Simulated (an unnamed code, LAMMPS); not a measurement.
## Amorphous 73P2O5-20PbO-7Al2O3 (mol %) (88 atoms) in motion

Wanted: a short trajectory of amorphous 73P2O5-20PbO-7Al2O3 (mol %) (88 atoms) with its pair distributions.

Program: the unnamed code. Level of theory: Kohn-Sham DFT, LDA, PAW (set soft_2), plane waves. Results are calculated unless marked as measured.

This is a report of a sequence of runs, with most program output left out.

### 1. Starting point

The cell holds 88 atoms: 22 P, 3 Pb, 2 Al and 61 O. Cell: a = 10.776 Å, b = 10.776 Å, c = 10.776 Å, α = 90.0°, β = 90.0°, γ = 90.0°. 88 atoms (22 P, 3 Sr, 2 Al, 61 O) placed at random at 2.63 g/cm³, melted at 5000 K for 10 ps at fixed volume with the Morse and Coulomb pair potential with partial charges (Pedone, Malavasi, Menziani, Cormack and Segre, J. Phys. Chem. B 110, 11780 (2006)). Quenched from 5000 K to 300 K at 10 K/ps and fixed volume, held 10 ps at zero pressure, then minimised at fixed cell. Then Sr was replaced by Pb and the cell scaled by 1.008 (the potential has no terms for the new elements, so the cell is a start for a DFT relaxation).

Before any run, some limits are plain. The quench rate of 10 K/ps far exceeds what a furnace or splat quench reaches, so expect more defects and frozen-in strain than in a real sample. The network of bonds at the start is that of the classical potential that made the cell, and needn't be the one that DFT or experiment would give. Sampling is at Γ alone, for a cell whose shortest periodic width is 11 Å. Spin–orbit coupling is left out, which matters for the levels of the heavy elements.

### 2. The classical run that made the cell

A classical potential makes the cell.

This step: classical MD, Morse and Coulomb pair potential with partial charges (Pedone, Malavasi, Menziani, Cormack and Segre, J. Phys. Chem. B 110, 11780 (2006)) (LAMMPS 22 Jul 2025 - Update 4).

Input file in.lmp:

```
# melt-quench of P22Sr3Al2O61
units metal
atom_style charge
boundary p p p
region box block 0 10.7634 0 10.7634 0 10.7634
create_box 4 box
mass 1 30.9738   # P
mass 2 87.6200   # Sr
mass 3 26.9815   # Al
mass 4 15.9990   # O
create_atoms 1 random 22 411068 NULL overlap 1.5 maxtry 2000
create_atoms 2 random 3 411075 NULL overlap 1.5 maxtry 2000
create_atoms 3 random 2 411082 NULL overlap 1.5 maxtry 2000
create_atoms 4 random 61 411089 NULL overlap 1.5 maxtry 2000
pair_style hybrid/overlay pedone 5.5 coul/long 8.0
pair_coeff * * coul/long
pair_coeff 1 4 pedone 0.831326 2.585833 1.800790 1   # P-O
pair_coeff 2 4 pedone 0.019623 1.886000 3.328330 3   # Sr-O
pair_coeff 3 4 pedone 0.361581 1.900442 2.164818 0.9   # Al-O
pair_coeff 4 4 pedone 0.042395 1.379316 3.618701 22   # O-O
set type 1 charge 3
set type 2 charge 1.2
set type 3 charge 1.8
set type 4 charge -1.2
kspace_style pppm 1.0e-4
neigh_modify delay 0 every 1 check yes
thermo_style custom step time temp pe press density
thermo_modify norm yes
timestep 0.002
thermo 100
min_style cg
minimize 1e-4 1e-4 200 2000
reset_timestep 0
velocity all create 5000 411069 mom yes dist gaussian
# [... 14 lines left out ...]
thermo 1666
fix md all npt temp 300 300 0.2 iso 0 0 2
run 5000 post no
unfix md
thermo 100
min_style cg
minimize 0 1e-3 2000 20000
write_dump all custom glass.dump id type xs ys zs modify sort id
```

Command:

```
> lmp -in in.lmp -log none -nocite
```

### 3. Single point at the start

The forces at the start show how far the geometry lies from a minimum of this functional.

Input file input.yaml:

```yaml
crystal:
  lattice:
    - [10.77554, 0.0, 0.0]
    - [0.0, 10.77554, 0.0]
    - [0.0, 0.0, 10.77554]
  atoms:
    - { symbol: P, position: [0.35655, 0.87349, 0.46344] }
    - { symbol: P, position: [0.05824, 0.12863, 0.87818] }
    - { symbol: P, position: [0.33518, 0.75256, 0.00721] }
    - { symbol: P, position: [0.3729, 0.46592, 0.33773] }
    - { symbol: P, position: [0.18021, 0.82062, 0.23972] }
    - { symbol: P, position: [0.53361, 0.11383, 0.42509] }
    - { symbol: P, position: [0.16147, 0.9989, 0.63775] }
    - { symbol: P, position: [0.82371, 0.82388, 0.02164] }
[... 76 atom lines left out ...]
    - { symbol: O, position: [0.0815, 0.72605, 0.28498] }
    - { symbol: O, position: [0.27668, 0.539, 0.56819] }
    - { symbol: O, position: [0.21467, 0.25948, 0.16903] }
    - { symbol: O, position: [0.08213, 0.50719, 0.95852] }
kpoints:
  mp_grid: { grid: [1, 1, 1] }
hamiltonian:
  xc: lda
scf:
  occupations: { method: fermi_dirac, width: 0.025 }
output:
  forces: true
```

Command:

```
> dft run input.yaml --threads 4 --pin off --max-ram 8192MiB --backend cpu --events-out ev --progress --plain --runs-dir out
```

It took 12 s on 4 threads of Arm Neoverse V2, shared host; peak memory 1.4 GiB.

The run gave:

* free energy: -85689.6505 eV
* free energy per atom: -973.7460 eV/atom
* SCF cycles: 11
* r.m.s. force component: 1.393 eV/Å
* longest force: 6.486 eV/Å
* Fermi energy: 4.415 eV

The r.m.s. force component of 1.4 eV/Å sets the starting point.

Length of the force by element:

```csv
element,coordination,atoms,mean length of the force (eV/Å),spread,least,most
Al,all,2,1.93,0.793,1.14,2.72
O,all,61,1.60,0.848,0.142,4.20
P,all,22,3.39,1.44,0.771,6.49
Pb,all,3,0.959,0.608,0.280,1.76
```

### 4. Dynamics at 900 K

A Langevin thermostat couples each atom to a heat bath, at the price of damped dynamics. The time step is 1.0 fs.

Changes to input.yaml since step 3:

```diff
@@ -15 +15,8 @@
   forces: true
+md:
+  timestep: 1.0
+  n_steps: 182
+  ensemble: nvt_langevin
+  temperature: 900
+  initial_velocities: maxwell_boltzmann
+  seed: 2083
```

Run time: 24 min. Hardware: 4 threads; peak memory 1.5 GiB.

The program notes that it switched symmetry off.

The trajectory, sampled:

```csv
time (fs),T (K),potential (meV/atom)
0.0,890,0.0
12.0,754,16.0
24.0,701,28.3
36.0,712,34.2
49.0,905,12.2
61.0,881,5.2
73.0,906,1.4
85.0,918,3.6
97.0,841,12.0
109.0,908,1.6
121.0,773,21.7
133.0,935,-2.5
146.0,893,1.4
158.0,931,-3.2
170.0,960,-8.2
182.0,984,1.3
```

Mean square displacement from the first frame to the last: P 0.15 Å², Pb 0.092 Å², Al 0.25 Å², O 0.41 Å².

Mean square displacement against time lag:

```csv
time lag (fs),Al (Å²),O (Å²),P (Å²),Pb (Å²)
1.0,1.0e-4,1.3e-4,6.9e-5,8.5e-6
8.0,0.00625,0.00774,0.00396,5.3e-4
12.0,0.0131,0.0159,0.00797,0.00117
19.0,0.0275,0.0332,0.0157,0.00285
27.0,0.0422,0.0542,0.0243,0.00551
34.0,0.0518,0.0731,0.0314,0.00842
38.0,0.0566,0.0839,0.0352,0.0103
46.0,0.0673,0.104,0.0418,0.0145
53.0,0.0801,0.121,0.0473,0.0186
57.0,0.0893,0.131,0.0509,0.0211
64.0,0.107,0.149,0.0579,0.0255
72.0,0.129,0.170,0.0670,0.0309
79.0,0.145,0.189,0.0751,0.0358
83.0,0.154,0.200,0.0798,0.0387
91.0,0.169,0.221,0.0894,0.0446
```

Over the second half of 182 fs the temperature averages 888 K with swings of 65 K r.m.s. From first frame to last O has the largest mean square displacement, 0.41 Å² at the end; the farthest move is 1.24 Å. The run spans 0.18 ps, too short for its means to be equilibrium values.

### 5. Local order late in the run

The g(r) is a mean over the second half; what follows it is taken at the last frame.

Bonds before and after, by the cutoffs listed below:

```csv
pair,bonds before,bonds after,mean before (Å),mean after (Å),spread before (Å),spread after (Å)
O-P,90,89,1.559,1.568,0.053,0.103
O-Al,8,8,1.774,1.786,0.035,0.103
```

Density 3.10 g/cm³, 14.22 Å³ an atom.

Mean of 15 frames. g(r), total and by pair (bins of 0.2 Å):

```csv
r (Å),total,O-O,O-P,O-Pb,O-Al,P-P,P-Pb
1.30,0.04,0.00,0.10,0.00,0.00,0.00,0.00
1.50,3.39,0.00,9.75,0.00,0.11,0.00,0.00
1.70,1.47,0.00,3.54,0.00,7.42,0.00,0.00
1.90,0.17,0.00,0.24,0.00,2.83,0.00,0.00
2.10,0.04,0.03,0.02,0.20,0.13,0.00,0.00
2.30,0.64,1.17,0.02,1.41,0.00,0.00,0.00
2.50,1.81,3.46,0.00,3.03,0.00,0.00,0.00
2.70,1.05,1.92,0.12,1.30,0.04,0.24,0.00
2.90,0.74,0.80,0.30,1.13,0.36,2.30,0.11
3.10,0.88,0.78,0.63,0.20,0.50,3.33,0.31
3.30,0.73,0.68,0.86,0.14,1.17,0.49,0.57
3.50,0.75,0.61,1.10,0.33,0.87,0.23,1.38
3.70,0.92,0.56,1.51,0.49,0.91,0.50,2.34
3.90,1.21,0.75,1.99,0.66,2.09,0.14,2.69
4.10,1.09,0.89,1.40,1.00,2.15,0.66,1.05
4.30,1.07,1.07,0.92,1.79,1.33,1.37,0.85
4.50,1.12,1.35,0.71,1.36,1.10,1.61,0.65
4.70,1.08,1.33,0.65,1.41,0.81,1.34,1.56
4.90,1.10,1.29,0.80,1.46,0.53,1.14,1.29
5.10,0.97,1.02,0.91,1.25,0.61,0.75,1.11
5.30,0.97,0.91,0.99,1.16,0.89,1.20,1.15
```

Bonds by pair of elements; cutoffs follow the first minimum of g(r), held within bounds set by covalent radii, and pairs that aren't listed don't count as bonded:

```csv
pair A-B,cutoff (Å),bonds,mean length (Å),spread (Å),shortest (Å),B about A,A about B
O-P,2.11,89,1.57,0.103,1.39,1.46,4.04
O-Pb,2.82,15,2.52,0.179,2.24,0.246,5
O-Al,2.38,8,1.79,0.103,1.67,0.131,4
```

The cutoff for O-Pb falls short of the minimum of g(r), so counts run low and odd coordinations can be artefacts.

How many atoms have how many bonded neighbours:

```csv
element,mean,1,2,3,4,5,6
Al,4,0,0,0,2,0,0
O,1.84,12,47,2,0,0,0
P,4.04,0,0,0,21,1,0
Pb,5,0,0,0,1,1,1
```

Bond angles, per cent of each kind in bins of 5°:

```csv
angle (°),O-P-O,O-Pb-O,P-O-P,P-O-Pb,O-Al-O
60–65,0.0,6.5,0.0,0.0,0.0
65–70,0.0,3.2,0.0,0.0,0.0
70–75,0.0,3.2,0.0,0.0,0.0
75–80,0.0,16.1,0.0,0.0,0.0
80–85,1.5,0.0,0.0,0.0,0.0
85–90,2.2,9.7,0.0,6.7,0.0
90–95,3.7,3.2,0.0,0.0,0.0
95–100,11.8,6.5,0.0,0.0,8.3
100–105,16.2,12.9,0.0,6.7,16.7
105–110,23.5,0.0,0.0,0.0,41.7
110–115,16.2,3.2,3.6,0.0,16.7
115–120,11.0,3.2,7.1,13.3,8.3
120–125,8.1,9.7,3.6,0.0,8.3
125–130,2.9,3.2,7.1,6.7,0.0
130–135,1.5,6.5,7.1,0.0,0.0
135–140,0.7,0.0,21.4,13.3,0.0
140–145,0.0,3.2,14.3,13.3,0.0
145–150,0.0,6.5,0.0,6.7,0.0
150–155,0.0,0.0,7.1,13.3,0.0
155–160,0.0,0.0,14.3,6.7,0.0
160–165,0.7,3.2,7.1,6.7,0.0
165–170,0.0,0.0,0.0,0.0,0.0
170–175,0.0,0.0,3.6,6.7,0.0
175–180,0.0,0.0,3.6,0.0,0.0
```

Bond angles (no mean is given where the spread exceeds 20°):

```csv
angle,count,mean (°),spread (°)
O-P-O,136,109,10.9
O-Pb-O,31,-,-
P-O-P,28,142,16.2
P-O-Pb,15,-,-
O-Al-O,12,110,6.8
```

Oxygen atoms by the number of network formers (Si, P, Ge, B, Al, As, Ga) bound to them:

```csv
network formers bound to O,O atoms,per cent
0,0,0
1,25,41
2,36,59
```

Network units: each former by its oxygen neighbours and how many of them bridge to another former:

```csv
former,O neighbours,bridging O,atoms
P,4,2,7
P,4,3,10
P,4,4,4
P,5,4,1
Al,4,4,2
```

Bond length by coordination (bonds to H left out):

```csv
element,coordination,atoms,mean bond length (Å)
O,1,12,1.45
O,2,47,1.72
O,3,2,2.07
P,4,21,1.56
P,5,1,1.65
Pb,4,1,2.39
Pb,5,1,2.57
Pb,6,1,2.56
```

Rings of the network by King's shortest-path rule, up to 12 atoms, one path for each pair of neighbours; H, halogens, alkali and alkaline-earth atoms are left out, and the last column divides by all other atoms, bonded or not:

```csv
ring size (atoms),rings,per network atom
4,1,0.011
6,3,0.034
8,4,0.045
10,7,0.08
12,9,0.102
```

First main peaks of g(r), for some of the pairs, lie near 2.5 Å (O-O), 1.5 Å (O-P), 2.5 Å (O-Pb), 1.8 Å (O-Al), 3.0 Å (P-P) and 3.9 Å (P-Pb). The O-P-O angle averages 109° with a spread of 11°. Counting bonds to P and Al alone, not to Pb, 59 % of the oxygens join two of these atoms and 41 % one. The commonest P unit has 4 oxygens, 3 of them shared with other formers (10 of 22 atoms). Rings of 12 atoms are the most common (38 % of those counted); sizes run from 4 to 12, where the search stops.

### 6. Single point at the last frame

The last frame is solved once more, with the analyses that the dynamics left out.

Input file input.yaml:

```yaml
crystal:
  lattice:
    - [10.77554, 0.0, 0.0]
    - [0.0, 10.77554, 0.0]
    - [0.0, 0.0, 10.77554]
  atoms:
    - { symbol: P, position: [0.32326, 0.87095, 0.46282] }
    - { symbol: P, position: [0.0583, 0.10694, 0.86516] }
    - { symbol: P, position: [0.3528, 0.72701, 0.02011] }
    - { symbol: P, position: [0.34632, 0.46643, 0.32581] }
    - { symbol: P, position: [0.16274, 0.80733, 0.22799] }
    - { symbol: P, position: [0.52044, 0.14325, 0.41215] }
    - { symbol: P, position: [0.14857, 0.0139, 0.62054] }
    - { symbol: P, position: [0.82172, 0.82549, 0.03897] }
[... 76 atom lines left out ...]
    - { symbol: O, position: [0.07552, 0.70344, 0.24873] }
    - { symbol: O, position: [0.32634, 0.54752, 0.60774] }
    - { symbol: O, position: [0.18326, 0.27965, 0.17921] }
    - { symbol: O, position: [0.09086, 0.49675, 0.99152] }
kpoints:
  mp_grid: { grid: [1, 1, 1] }
hamiltonian:
  xc: lda
scf:
  occupations: { method: fermi_dirac, width: 0.025 }
output:
  forces: true
  stress: true
  populations: true
  dos:
    method: { smearing: { sigma: 0.1 } }
    de: 0.1
    projected: { site_lists: { Al: [Al], O: [O], P: [P], Pb: [Pb] } }
  eigenvalues: true
  write_density: true
  write_potential: true
  volumetric_format: npy
  elf: true
```

The job ended after 22 s (4 threads; peak memory 1.4 GiB).

Numbers from this run:

| Property | Result |
| --- | --- |
| free energy | -85689.5339 eV |
| free energy per atom | -973.7447 eV/atom |
| SCF cycles | 11 |
| pressure | -2.267 GPa |
| r.m.s. force component | 1.516 eV/Å |
| longest force | 5.988 eV/Å |
| Fermi energy | 4.585 eV |
| gap (highest filled to lowest empty level) | 3.059 eV |
| spilling of the projection | 0.017 |

Length of the force by element:

```csv
element,coordination,atoms,mean length of the force (eV/Å),spread,least,most
Al,all,2,2.81,0.564,2.24,3.37
O,all,61,1.90,0.976,0.243,4.37
P,all,22,3.57,1.10,1.56,5.99
Pb,all,3,1.23,0.0756,1.12,1.30
```

Density of states as counts of states in windows of 1 eV (from the Fermi level), total and the larger projections:

```csv
from (eV),to (eV),total,O p,P p,O s
-14,-13,7.4,4.4,1.2,0.8
-13,-12,10.7,6.7,2.0,0.8
-12,-11,12.0,7.9,2.4,0.7
-11,-10,15.0,9.9,2.9,0.6
-10,-9,16.4,10.2,2.1,0.9
-9,-8,18.0,12.8,1.9,1.9
-8,-7,40.0,30.5,3.5,3.4
-7,-6,46.4,38.0,2.9,3.1
-6,-5,50.6,43.6,2.2,2.3
-5,-4,54.1,48.5,1.8,1.5
-4,-3,49.6,45.3,1.5,0.7
-3,-2,36.9,34.2,0.8,0.3
-2,-1,4.9,4.6,0.1,0.0
-1,1,0.0,0.0,0.0,0.0
1,2,4.7,0.7,0.3,0.6
2,3,10.6,1.5,1.2,1.3
3,4,21.6,3.4,4.5,2.5
4,5,24.7,4.4,7.2,2.3
```

Between -26 and -14 eV lie 162 more states.

The levels nearest the highest filled one (over half full), pooled over k-points and spins:

```csv
level less the highest filled one (eV),occupation
-0.598,2
-0.576,2
-0.546,2
-0.419,2
-0.340,2
0,2
3.06,0
3.36,0
3.61,0
3.92,0
4.09,0
4.37,0
```

Electrostatic potential energy in the ac plane at fractional y = 0.693, with atoms of P and Al and O within 0.2 Å of it. With pseudopotentials it is smooth inside the atoms' cores, unlike the true potential.

Values in eV, 13 rows by 16 columns, each cell a mean:
```
  8   8   8   7   1 -15  -8   6   9  10  10  10   9   8   2   5
 10  10   9   9   9   8   8  10  10  11  10   9   7   8   9  10
  9  10  11  10  10  11  11  11  10  10   9  -4 -24   1  10  11
 -1   4  11  11  11  11  11  10  10   9   7  -9 -29   0   9   9
  2   7  10  10  11  11  11  10  10   8   2  -6  -4   5   7   3
-10   1   9  10  10  10   8   7   5 -12 -36  -7   2   6   6   1
-39 -19   8   9   9   5  -6  -8 -10 -11 -12   6   9   9   7  -3
-20   0   8   9   9   8   2 -11  -7  -9   6  10  10  -4  -3 -16
-16  -2   6   8   9   9   7   2  -7  -8   7  10   8 -24 -15 -17
-16 -37  -5   5   8   9   9   8  -3 -21  -2   7  10   9   8   5
  3  -8   3   5   4   7   8   6  -9 -39 -34  -2   8   9  10   9
  8   8   7   6  -1  -8  -5 -27 -27 -29 -23  -3   5   7   1   5
  7   8   8   6  -9 -40 -31 -19  -8   5   6   8   7   2 -32 -16
```
Columns run along a (10.8 Å; values clipped at the 3rd and 97th percentile), rows up along c (10.8 Å). Atoms in or near the plane, at fractional coordinates: P at (0.61, 0.16), Al at (0.52, 0.43), O at (0.04, 0.49), O at (0.64, 0.55), O at (0.48, 0.08), O at (0.77, 0.76), O at (0.08, 0.25).

ELF in the ac plane at fractional y = 0.693, with atoms of P and Al and O within 0.2 Å of it. It is the smooth field of the valence electrons, not physical close to the nuclei.

Values, 13 rows by 16 columns, each cell a mean:
```
0.20 0.01 0.01 0.11 0.25 0.39 0.49 0.19 0.12 0.06 0.34 0.31 0.08 0.22 0.59 0.58
0.04 0.05 0.01 0.01 0.13 0.51 0.60 0.26 0.01 0.06 0.16 0.16 0.16 0.07 0.03 0.03
0.62 0.59 0.19 0.01 0.04 0.20 0.23 0.08 0.00 0.01 0.17 0.63 0.69 0.61 0.07 0.21
0.81 0.78 0.38 0.02 0.00 0.01 0.00 0.00 0.01 0.03 0.19 0.67 0.66 0.62 0.08 0.45
0.48 0.36 0.13 0.01 0.02 0.03 0.01 0.01 0.14 0.46 0.47 0.42 0.39 0.23 0.19 0.29
0.59 0.47 0.15 0.01 0.03 0.21 0.40 0.20 0.31 0.79 0.62 0.67 0.21 0.56 0.45 0.29
0.59 0.80 0.47 0.01 0.16 0.70 0.82 0.52 0.15 0.70 0.77 0.51 0.06 0.15 0.10 0.48
0.65 0.47 0.11 0.01 0.05 0.37 0.56 0.21 0.07 0.22 0.18 0.05 0.42 0.73 0.59 0.42
0.53 0.50 0.24 0.03 0.02 0.02 0.05 0.22 0.71 0.78 0.47 0.06 0.62 0.79 0.73 0.51
0.74 0.65 0.66 0.10 0.06 0.03 0.01 0.22 0.68 0.77 0.53 0.08 0.16 0.47 0.37 0.21
0.60 0.72 0.36 0.26 0.53 0.30 0.08 0.30 0.42 0.26 0.24 0.49 0.34 0.03 0.05 0.09
0.13 0.09 0.05 0.29 0.50 0.34 0.48 0.70 0.74 0.39 0.44 0.67 0.43 0.21 0.64 0.55
0.42 0.02 0.01 0.13 0.38 0.22 0.40 0.71 0.74 0.25 0.11 0.14 0.09 0.52 0.74 0.80
```
Columns run along a (10.8 Å), rows up along c (10.8 Å). Atoms in or near the plane, at fractional coordinates: P at (0.61, 0.16), Al at (0.52, 0.43), O at (0.04, 0.49), O at (0.64, 0.55), O at (0.48, 0.08), O at (0.77, 0.76), O at (0.08, 0.25).

A closer look about P18, which bears the longest force: 10 atoms, nearest first, numbered in the order of the input, with positions taken from that point.

```csv
atom,x,y,z,distance (Å),bonds,Fx,Fy,Fz (eV/Å)
P18,0.00,0.00,0.00,0.00,4,-3.90,-4.40,1.15
O86,0.92,0.94,-0.49,1.41,1,1.93,2.08,-0.97
O46,-1.47,-0.25,-0.37,1.53,2,2.29,0.10,-0.13
O43,-0.21,0.20,1.67,1.69,2,0.66,0.52,-0.75
O55,0.73,-1.58,0.14,1.75,2,0.58,-0.08,-0.31
O34,0.58,-1.01,-2.65,2.90,2,-1.32,0.67,0.21
P10,-0.28,0.33,3.14,3.17,4,4.39,-0.81,0.34
P14,1.58,-2.91,-0.11,3.31,4,-4.37,-0.18,-1.24
P4,1.14,0.07,-3.53,3.71,4,1.39,0.17,-0.68
Pb23,-1.58,-1.56,-3.01,3.74,4,-0.20,-0.84,0.72
```

The column of bonds counts only the pairs O-P within 2.11 Å, O-Pb within 2.82 Å, O-Al within 2.38 Å; other neighbours, such as metal atoms beside each other in a compound, aren't counted, and periodic images can show an atom twice.

### 7. What came out

```
mean temperature, second half                    : 887.9 K
temperature swing, second half                   : 64.96 K
free energy per atom                             : -973.7447 eV/atom
pressure                                         : -2.267 GPa
r.m.s. force component                           : 1.516 eV/Å
gap (highest filled to lowest empty level) : 3.059 eV
wall time of the 3 DFT runs                      : 25 min
```

Over the second half of 182 fs the temperature averages 888 K with swings of 65 K r.m.s. The run spans 0.18 ps, too short for its means to be equilibrium values. Counting bonds to P and Al alone, not to Pb, 59 % of the oxygens join two of these atoms and 41 % one. Filled and empty levels are parted by 3.06 eV (at Γ alone); a local or semilocal functional narrows such gaps, while the missing spin–orbit coupling widens them for these heavy elements, so the errors pull opposite ways. In a disordered cell it changes from sample to sample, and tail or defect levels can set it.

**Limits.** The stress is far from hydrostatic: its diagonal is -0.7, -0.3, -5.7 GPa, compression counted positive. The pressure of -2.3 GPa is that of one thermal frame at a volume set beforehand, without the kinetic term.

[Logs are printed without paths, hosts, clocks, repeated set-up lines and the standing remarks that a program may print on its own settings, such as how far it seeks lower states.]

[Hosts, paths, dates, database ids (printed as entryN), source tags and the programs' standing remarks are cut or masked in the printed files.]
